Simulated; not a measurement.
# PbSO (model structure): convergence and level of theory in optics

How far do the settings move the optical read-outs of PbSO (model structure)? The cell was made here by substitution or stacking, whether or not such a phase is known. It was built so: 2 of the 4 O atoms of the cell replaced by S in the P4_2/mnm structure of PbO2.

Calculated with an electronic-structure code; DFT, PBE, plane-wave PAW, default files, scalar-relativistic, independent-particle optical response without local fields.

### Step 1. The structure

It takes space group Pmn2_1 (No. 31, orthorhombic). The conventional cell has a = 3.816 Å, b = 5.584 Å, c = 5.584 Å, α = 90.00°, β = 90.00°, γ = 90.00°. Nearest to Pb lie 3 S at 2.43 to 2.44 Å and 3 O at 2.43 to 2.44 Å. Nearest to S lie 3 Pb at 2.43 to 2.44 Å. Nearest to O lie 3 Pb at 2.43 to 2.44 Å. 2 of the 4 O atoms of the cell replaced by S in the P4_2/mnm structure of PbO2. Farther neighbours and most contacts between anions are not listed.

### Step 2. Relaxation

Spectra hang on bond lengths, so the cell is first brought to its minimum.

This step: DFT, PBE, plane-wave PAW, default files, scalar-relativistic, relaxation.

input.yaml

```yaml
crystal:
  lattice:
    - [5.58365421, 0.0, 0.0]
    - [0.0, 5.58365421, 0.0]
    - [0.0, 0.0, 3.81565284]
  atoms:
    - { symbol: Pb, position: [0.5, 0.5, 0.5] }
    - { symbol: Pb, position: [0.0, 0.0, 0.0] }
    - { symbol: S, position: [0.8072, 0.1928, 0.5] }
    - { symbol: S, position: [0.6928, 0.6928, 0.0] }
    - { symbol: O, position: [0.1928, 0.8072, 0.5] }
    - { symbol: O, position: [0.3072, 0.3072, 0.0] }
kpoints:
  mp_grid: { grid: [4, 4, 6] }
scf:
  occupations: { method: fermi_dirac, width: 0.05 }
hamiltonian:
  xc: pbe
  pseudopotentials: { kind: paw }
output:
  forces: true
  stress: true
relax:
  f_tol: 0.02
  max_steps: 50
  cell: {}
```

Run with:

```bash
$ dft run input.yaml --threads 2 --pin off --max-ram 5120MiB --backend cpu --events-out ev --progress --plain --runs-dir out
```

Numbers of over 12 decimals in the logs are rounded to 6 here.

The program printed:

```text
Engine: dft, aarch64-unknown-linux-gnu
Pseudopotentials: kind: paw
Pseudopotential: Pb, paw, valence charge 14, recommended cutoff 420 eV (normal), Pb.paw
Pseudopotential: S, paw, valence charge 6, recommended cutoff 420 eV (normal), S.paw
Pseudopotential: O, paw, valence charge 6, recommended cutoff 420 eV (normal), O.paw
Functional definition: PBE
  parameter kappa = 0.804
[...]
cell:  # Å, volume = 143.0702 Å³
    - [7.784777, 0.0, 0.0]
    - [0.0, 5.100730, 0.0]
    - [0.0, 0.0, 3.603052]
  atoms:
    - { symbol: Pb, position: [0.411608, 0.527263, 0.5] }
    - { symbol: Pb, position: [0.088392, 0.027263, 0.0] }
    - { symbol: S, position: [0.874670, 0.164640, 0.5] }
    - { symbol: S, position: [0.625330, 0.664640, 0.0] }
    - { symbol: O, position: [0.202598, 0.808097, 0.5] }
    - { symbol: O, position: [0.297402, 0.308097, 0.0] }
[key lines of the parts left out:]
SCF converged after 5 iterations
Free energy (F): -26748.505437 eV
Fermi energy:    4.849586 eV
P = ⅓ Tr σ = -0.0107 GPa (-0.107 kbar)
```

Wall time 5.7 min (2 threads of Arm Neoverse V2, shared host); peak memory 0.43 GiB; 11 min of CPU time.

Relaxation path (22 of 44):

| step | energy less that of the first step (eV) | largest force component (eV/Å) | pressure (GPa) | volume (Å³) |
| --- | --- | --- | --- | --- |
| 1 | 0.0000 | 4.8291 | 6.81 | 118.96 |
| 3 | -1.7529 | 1.3112 | 0.27 | 122.64 |
| 5 | -1.9707 | 0.0579 | -0.53 | 122.97 |
| 7 | -1.9840 | 0.0269 | 0.10 | 120.90 |
| 9 | -1.9854 | 0.0144 | 0.01 | 120.47 |
| 11* | -2.0109 | 0.0059 | 0.25 | 120.44 |
| 13 | -2.0190 | 0.0369 | -0.02 | 123.24 |
| 15 | -2.0175 | 0.0240 | -0.01 | 125.01 |
| 17 | -2.0171 | 0.0049 | 0.00 | 125.40 |
| 19* | -2.0325 | 0.0033 | 0.09 | 125.60 |
| 21 | -2.0360 | 0.0385 | 0.00 | 130.29 |
| 24 | -2.0348 | 0.0094 | 0.04 | 132.61 |
| 26 | -2.0337 | 0.0018 | 0.01 | 133.30 |
| 28 | -2.0614 | 0.0613 | -0.06 | 134.24 |
| 30 | -2.0623 | 0.0231 | -0.18 | 138.34 |
| 32 | -2.0628 | 0.0279 | 0.09 | 138.18 |
| 34* | -2.0743 | 0.0097 | 0.11 | 138.10 |
| 36 | -2.0743 | 0.0357 | 0.01 | 140.72 |
| 38 | -2.0725 | 0.0184 | -0.11 | 142.20 |
| 40 | -2.0733 | 0.0010 | 0.00 | 141.83 |
| 42 | -2.0790 | 0.0042 | 0.01 | 142.55 |
| 44* | -2.0800 | 0.0112 | -0.01 | 143.07 |

Relaxation steps marked * repeat the geometry before them on a plane-wave basis chosen anew for their cell, so energy and pressure can jump there. Other such steps can lie between the rows shown. Relaxation step 38 was tried and not accepted.

The run keeps the 4 symmetry operations that it works with, so distortions that break them were not tested.

```csv
cell as run,before,after,change
a (Å),5.584,7.785,+39.4 %
b (Å),5.584,5.101,-8.6 %
c (Å),3.816,3.603,-5.6 %
volume (Å³/atom),19.83,23.85,+20.3 %
```

The atoms that moved most (Å, as changes of fractional coordinates times the final cell):

| atom | dx | dy | dz | length |
| --- | --- | --- | --- | --- |
| Pb1 | -0.688 | 0.139 | 0.000 | 0.702 |
| Pb2 | 0.688 | 0.139 | 0.000 | 0.702 |
| S3 | 0.525 | -0.144 | 0.000 | 0.545 |
| S4 | -0.525 | -0.144 | 0.000 | 0.545 |
| O6 | -0.076 | 0.005 | 0.000 | 0.076 |
| O5 | 0.076 | 0.005 | 0.000 | 0.076 |

Final coordinates:

```xyz
6
Lattice="7.7848 0.0000 0.0000 0.0000 5.1007 0.0000 0.0000 0.0000 3.6031" Properties=species:S:1:pos:R:3 pbc="T T T"
Pb    3.2043    2.6894    1.8015
Pb    0.6881    0.1391    0.0000
S     6.8091    0.8398    1.8015
S     4.8681    3.3901    0.0000
O     1.5772    4.1219    1.8015
O     2.3152    1.5715    0.0000
```

The relaxation ends with a largest force component of 0.011 eV/Å and a pressure of -0.01 GPa.

### Step 3. Spectrum

The spectrum is a sum over vertical transitions between filled and empty bands at the fixed density, so many empty bands are needed.

This step: DFT, PBE, plane-wave PAW, default files, scalar-relativistic, independent-particle optical response without local fields.

input.yaml

```yaml
crystal:
  lattice:
    - [7.7847772364, 0.0, 0.0]
    - [0.0, 5.1007299926, 0.0]
    - [0.0, 0.0, 3.6030520642]
  atoms:
    - { symbol: Pb, position: [0.4116082518, 0.5272634179, 0.5] }
    - { symbol: Pb, position: [0.0883917482, 0.0272634179, 0.0] }
    - { symbol: S, position: [0.8746703469, 0.1646396894, 0.5] }
    - { symbol: S, position: [0.6253296531, 0.6646396894, 0.0] }
    - { symbol: O, position: [0.2025979056, 0.8080968927, 0.5] }
    - { symbol: O, position: [0.2974020944, 0.3080968927, 0.0] }
kpoints:
  mp_grid: { grid: [3, 5, 6] }
scf:
  occupations: { method: gaussian, width: 0.02 }
hamiltonian:
  xc: pbe
  pseudopotentials: { kind: paw }
output:
  optics:
    e_range: [0, 20]
    de: 0.05
    sigma: 0.15
    nscf_kmesh: { grid: [3, 5, 7] }
    bands: auto
```

The program printed:

```text
[...]
Crystal: 6 atoms, lattice volume = 143.070 Å³
Basis set: ecut = 420 eV, 2799 PW (Γ)
Bands: 32, of which v1, the nominal top of the filled ones, is band 26 counted from 1 (25 counted from 0)
[...]
k-points: 24 of 90 (time reversal used)
[...]
SCF 1 converged in 11 iterations: F = -26748.505361 eV  dr2 = 4.81e-12
[...]
SCF converged after 11 iterations
Free energy (F): -26748.505361 eV
[...]
Fermi energy:    4.804499 eV
[...]
(head of the table of spectra)
# eps_inf(xx yy zz) = 13.411702 9.480129 15.932773
# eps_inf_bands = all
# eps_inf_summed_bands(xx yy zz) = 13.381563 9.449414 15.902375
# eps_inf_completed(xx yy zz) = 13.411702 9.480129 15.932773
# k_sum = mesh_cells
# eps2_relative_error = 0.0006
# eps_inf_relative_error = 0.0038
# f_sum_n_eff(xx yy zz) = 48.102367 48.091185 47.910544 of n_electrons = 52.000000
# f_sum_n_eff_momentum_only(xx yy zz) = 36.046605 35.914938 36.311144
# n_bands = 123
# n_bands_set_by = photon_energy
# valid_up_to_ev = 39.231265
# evaluated_top_ev = 60.200000
# all_electron_strengths = true
# band_completion = completed
# lanczos_steps = 5
# wanted_up_to_ev = 29.923221
# change_inside_cells = 0.0005 (estimated)
```

Run time: 5.1 min. Hardware: 2 threads; peak memory 1.3 GiB.

Read-outs, printed or worked out from the files:

```
electronic dielectric constant ε∞, mean over x, y and z (by symmetry where fewer were run)                                                          : 12.94
absorption onset, first axis (α over 10⁴ cm⁻¹, or the direct gap if that lies higher)                                                               : 0.5554 eV
main peak of Im epsilon, first axis                                                                                                                 : 1.760 eV
centre of weight of the strongest loss peak in the window                                                                                           : 15.91 eV
photocurrent from vertical transitions in a film 500 nm thick on a perfect mirror (two passes), AM1.5G, no front reflection, all carriers collected : 66.00 mA/cm²
least direct gap on the mesh                                                                                                                        : 0.3666 eV
bands summed                                                                                                                                        : 123
spectra valid up to                                                                                                                                 : 39.23 eV
program's estimate of the k-sum error in Im epsilon                                                                                                 : 0.06 %
electrons in the f-sum                                                                                                                              : 48.10
```

The Im ε has structure finer than the step of the table below, so its rows give means over 1 eV, whole bins alone (the curve runs from 0 to 20 eV). Peaks (eV: height): E ∥ x 1.1: 11.3, 1.8: 16.9, 2.4: 7.95, 4.9: 9.65, 7.9: 5.20; E ∥ y 0.8: 4.30, 1.8: 10.0, 4.8: 4.34, 6.0: 4.05, 7.9: 4.15; E ∥ z 1.8: 16.8, 2.5: 8.37, 4.9: 16.3.

Im ε against photon energy; means over each step:

```csv
photon energy (eV),E ∥ x,E ∥ y,E ∥ z
1,7.19,3.54,6.07
2,9.86,6.16,9.97
3,4.23,2.59,6.79
4,3.58,1.73,4.10
5,8.08,3.11,12.8
6,4.41,3.12,5.68
7,2.71,2.11,2.91
8,4.36,3.63,3.39
9,2.90,3.59,2.42
10,2.45,2.88,1.61
11,1.68,2.76,1.46
12,1.50,3.19,1.42
13,1.46,1.98,1.22
14,0.754,1.21,0.750
15,0.641,0.913,0.649
16,0.648,0.665,0.547
17,0.564,0.631,0.513
18,0.502,0.494,0.395
19,0.366,0.340,0.317
```

### Step 4. Spin-orbit coupling

Does spin-orbit coupling matter here? It needs spinor wave functions, so it costs several times more.

This step: DFT, PBE, plane-wave PAW, default files, with spin-orbit coupling, independent-particle optical response without local fields.

input.yaml, as its differences from that of step 3:

```diff
@@ -18,6 +18,9 @@
   xc: pbe
-  pseudopotentials: { kind: paw }
+  pseudopotentials: { kind: paw_fr }
+magnetization:
+  noncollinear: true
+  spin_orbit: true
 output:
   optics:
-    e_range: [0, 20]
+    e_range: [0, 15]
     de: 0.05
@@ -25,2 +28,2 @@
     nscf_kmesh: { grid: [3, 5, 7] }
-    bands: auto
+    bands: { spectra_wanted_up_to: 15 }
```

The program printed:

```text
[...]
Crystal: 6 atoms, lattice volume = 143.070 Å³
Basis set: ecut = 420 eV, 2799 PW (Γ)
Bands: 64, of which v1, the nominal top of the filled ones, is band 52 counted from 1 (51 counted from 0)
[...]
k-points: 24 of 90 (time reversal used)
[...]
SCF 1 converged in 14 iterations: F = -26825.523162 eV  dr2 = 5.71e-12
[...]
SCF converged after 14 iterations
Magnetization: |M| = 0.0000 μB,  M = (+0.0000, +0.0000, +0.0000) μB
[...]
Free energy (F): -26825.523162 eV
[...]
Fermi energy:    4.769501 eV
[...]
(head of the table of spectra)
# eps_inf(xx yy zz) = 13.500966 9.580158 15.409471
# eps_inf_bands = all
# eps_inf_summed_bands(xx yy zz) = 13.390306 9.468766 15.298945
# eps_inf_completed(xx yy zz) = 13.500966 9.580158 15.409471
# k_sum = mesh_cells
# eps2_relative_error = 0.0006
# eps_inf_relative_error = 0.0038
# f_sum_n_eff(xx yy zz) = 32.900481 32.960533 32.945093 of n_electrons = 52.000000
# f_sum_n_eff_momentum_only(xx yy zz) = 29.876447 29.690213 30.223524
# n_bands = 144
# n_bands_set_by = photon_energy
# valid_up_to_ev = 22.780630
# evaluated_top_ev = 44.050000
# all_electron_strengths = true
# band_completion = completed
# lanczos_steps = 9
# wanted_up_to_ev = 15.000000
# change_inside_cells = 0.0014 (estimated)
```

Elapsed: 24 min, on 2 threads; peak memory 2.7 GiB.

This step gave:

- electronic dielectric constant ε∞, mean over x, y and z (by symmetry where fewer were run): 12.83
- absorption onset, first axis (α over 10⁴ cm⁻¹, or the direct gap if that lies higher): 0.5242 eV
- main peak of Im epsilon, first axis: 1.783 eV
- photocurrent from vertical transitions in a film 500 nm thick on a perfect mirror (two passes), AM1.5G, no front reflection, all carriers collected: 66.14 mA/cm²
- least direct gap on the mesh: 0.3708 eV
- bands summed: 144
- spectra valid up to: 22.78 eV
- electrons in the f-sum: 32.90

The runs together, line E ∥ x. Table of Im ε, E ∥ x by photon energy; read off at these points:

```
photon energy (eV)  base run  spin-orbit coupling
              0.00         0                    0
              0.50      1.05                 1.31
              1.00      9.01                 8.86
              1.15      11.3                 11.1
              1.50      9.32                 9.10
              1.75      16.9                 15.8
              1.80      16.4                 16.1
              2.00      7.19                 7.89
              2.40      7.95                 7.78
              2.50      7.12                 7.18
              3.00      3.96                 3.78
              3.50      4.00                 3.78
              4.00      3.03                 3.42
              4.50      4.79                 6.83
              4.85      9.55                 10.0
              4.90      9.65                 9.97
              5.00      9.08                 9.68
              5.50      7.75                 5.67
              6.00      4.18                 3.96
              6.50      2.47                 2.36
              7.00      2.48                 2.68
              7.50      3.71                 3.72
              7.90      5.20                 4.12
              8.00      4.95                 4.50
              8.50      3.44                 3.44
              9.00      2.64                 2.57
              9.50      2.77                 2.81
             10.00      2.55                 2.50
             10.50      1.85                 1.94
             11.00      1.70                 1.68
             11.50      1.46                 1.51
             12.00      1.42                 1.46
             12.50      1.78                 1.57
             13.00      1.52                 1.48
             13.50     0.890                0.910
             14.00     0.707                0.738
             14.50     0.681                0.701
             15.00     0.585                0.635
             15.50     0.715                    -
             16.00     0.655                    -
             16.50     0.595                    -
             17.00     0.545                    -
             17.50     0.642                    -
             18.00     0.506                    -
             18.50     0.362                    -
             19.00     0.358                    -
             19.50     0.398                    -
             20.00     0.305                    -
```

ε∞ goes from 12.9 to 12.8, the least direct gap goes from 0.367 to 0.371 eV, the onset goes from 0.555 to 0.524 eV and the main peak goes from 1.76 to 1.78 eV, at 4.8 times the base run's time.

### Step 5. Bands of the ground state alone

The geometry of step 3 again, with the band count changed.

How many empty bands does the window need?

This step: DFT, PBE, plane-wave PAW, default files, scalar-relativistic, independent-particle optical response without local fields.

input.yaml, the sections that differ from step 4:

```yaml
scf:
  occupations: { method: gaussian, width: 0.02 }
  n_extra_bands: 10
hamiltonian:
  xc: pbe
  pseudopotentials: { kind: paw }
output:
  optics:
    e_range: [0, 20]
    de: 0.05
    sigma: 0.15
    nscf_kmesh: { grid: [3, 5, 7] }
    bands: scf
# crystal, kpoints: as in step 4
# magnetization: removed
```

The program printed:

```text
[...]
Crystal: 6 atoms, lattice volume = 143.070 Å³
Basis set: ecut = 420 eV, 2799 PW (Γ)
Bands: 36, of which v1, the nominal top of the filled ones, is band 26 counted from 1 (25 counted from 0)
[...]
k-points: 24 of 90 (time reversal used)
[...]
SCF 1 converged in 11 iterations: F = -26748.505361 eV  dr2 = 4.15e-12
[...]
SCF converged after 11 iterations
Free energy (F): -26748.505361 eV
[...]
Fermi energy:    4.804499 eV
[...]
(head of the table of spectra)
# eps_inf(xx yy zz) = 12.855750 8.772015 15.415352
# eps_inf_bands = summed_by_request
# eps_inf_summed_bands(xx yy zz) = 12.855750 8.772015 15.415352
# k_sum = mesh_cells
# eps2_relative_error = 0.0022
# eps_inf_relative_error = 0.0040
# f_sum_n_eff(xx yy zz) = 17.652956 15.194326 18.798064 of n_electrons = 52.000000
# f_sum_n_eff_momentum_only(xx yy zz) = 17.377246 14.592296 18.844456
# n_bands = 36
# valid_up_to_ev = 7.813475
# loss_band_truncation_warned_of = loss_summed_bands_xx loss_summed_bands_yy loss_summed_bands_zz
# evaluated_top_ev = 28.750000
# all_electron_strengths = true
```

Wall time 59 s (2 threads); peak memory 0.66 GiB; 1.9 min of CPU time.

This step gave:

* electronic dielectric constant ε∞, mean over x, y and z (by symmetry where fewer were run): 12.35
* absorption onset, first axis (α over 10⁴ cm⁻¹, or the direct gap if that lies higher): 0.5532 eV
* main peak of Im epsilon, first axis: 1.760 eV
* photocurrent from vertical transitions in a film 500 nm thick on a perfect mirror (two passes), AM1.5G, no front reflection, all carriers collected: 66.06 mA/cm²
* least direct gap on the mesh: 0.3666 eV
* bands summed: 36
* spectra valid up to: 7.813 eV
* program's estimate of the k-sum error in Im epsilon: 0.22 %
* electrons in the f-sum: 17.65

The runs together, line E ∥ x. Im ε, E ∥ x against photon energy; read off at these points:

| photon energy (eV) | base run | bands of the ground state alone |
| --- | --- | --- |
| 0.00 | 0 | 0 |
| 0.50 | 1.05 | 1.05 |
| 1.00 | 9.01 | 9.01 |
| 1.15 | 11.3 | 11.3 |
| 1.50 | 9.32 | 9.32 |
| 1.75 | 16.9 | 16.9 |
| 2.00 | 7.19 | 7.20 |
| 2.40 | 7.95 | 7.95 |
| 2.50 | 7.12 | 7.13 |
| 3.00 | 3.96 | 3.95 |
| 3.50 | 4.00 | 3.99 |
| 4.00 | 3.03 | 3.04 |
| 4.50 | 4.79 | 4.78 |
| 4.90 | 9.65 | 9.65 |
| 5.00 | 9.08 | 9.08 |
| 5.50 | 7.75 | 7.75 |
| 6.00 | 4.18 | 4.18 |
| 6.50 | 2.47 | 2.47 |
| 7.00 | 2.48 | 2.47 |
| 7.50 | 3.71 | 3.69 |
| 7.90 | 5.20 | - |
| 8.00 | 4.95 | - |
| 8.50 | 3.44 | - |
| 9.00 | 2.64 | - |
| 9.50 | 2.77 | - |
| 10.00 | 2.55 | - |
| 10.50 | 1.85 | - |
| 11.00 | 1.70 | - |
| 11.50 | 1.46 | - |
| 12.00 | 1.42 | - |
| 12.50 | 1.78 | - |
| 13.00 | 1.52 | - |
| 13.50 | 0.890 | - |
| 14.00 | 0.707 | - |
| 14.50 | 0.681 | - |
| 15.00 | 0.585 | - |
| 15.50 | 0.715 | - |
| 16.00 | 0.655 | - |
| 16.50 | 0.595 | - |
| 17.00 | 0.545 | - |
| 17.50 | 0.642 | - |
| 18.00 | 0.506 | - |
| 18.50 | 0.362 | - |
| 19.00 | 0.358 | - |
| 19.50 | 0.398 | - |
| 20.00 | 0.305 | - |

ε∞ goes from 12.9 to 12.3, the least direct gap stays at 0.367 eV, the onset goes from 0.555 to 0.553 eV and the main peak stays at 1.76 eV, in 19 % of the base run's time. This run lacks the estimate for the higher bands; the summed bands alone gave 12.9 in the other.

[end of part 1 of 2]

[Logs are printed without paths, hosts, clocks, repeated set-up lines and the standing remarks that a program may print on its own settings, such as how far it seeks lower states.]

[Hosts, paths, dates, database ids (printed as entryN), source tags and the programs' standing remarks are cut or masked in the printed files.]
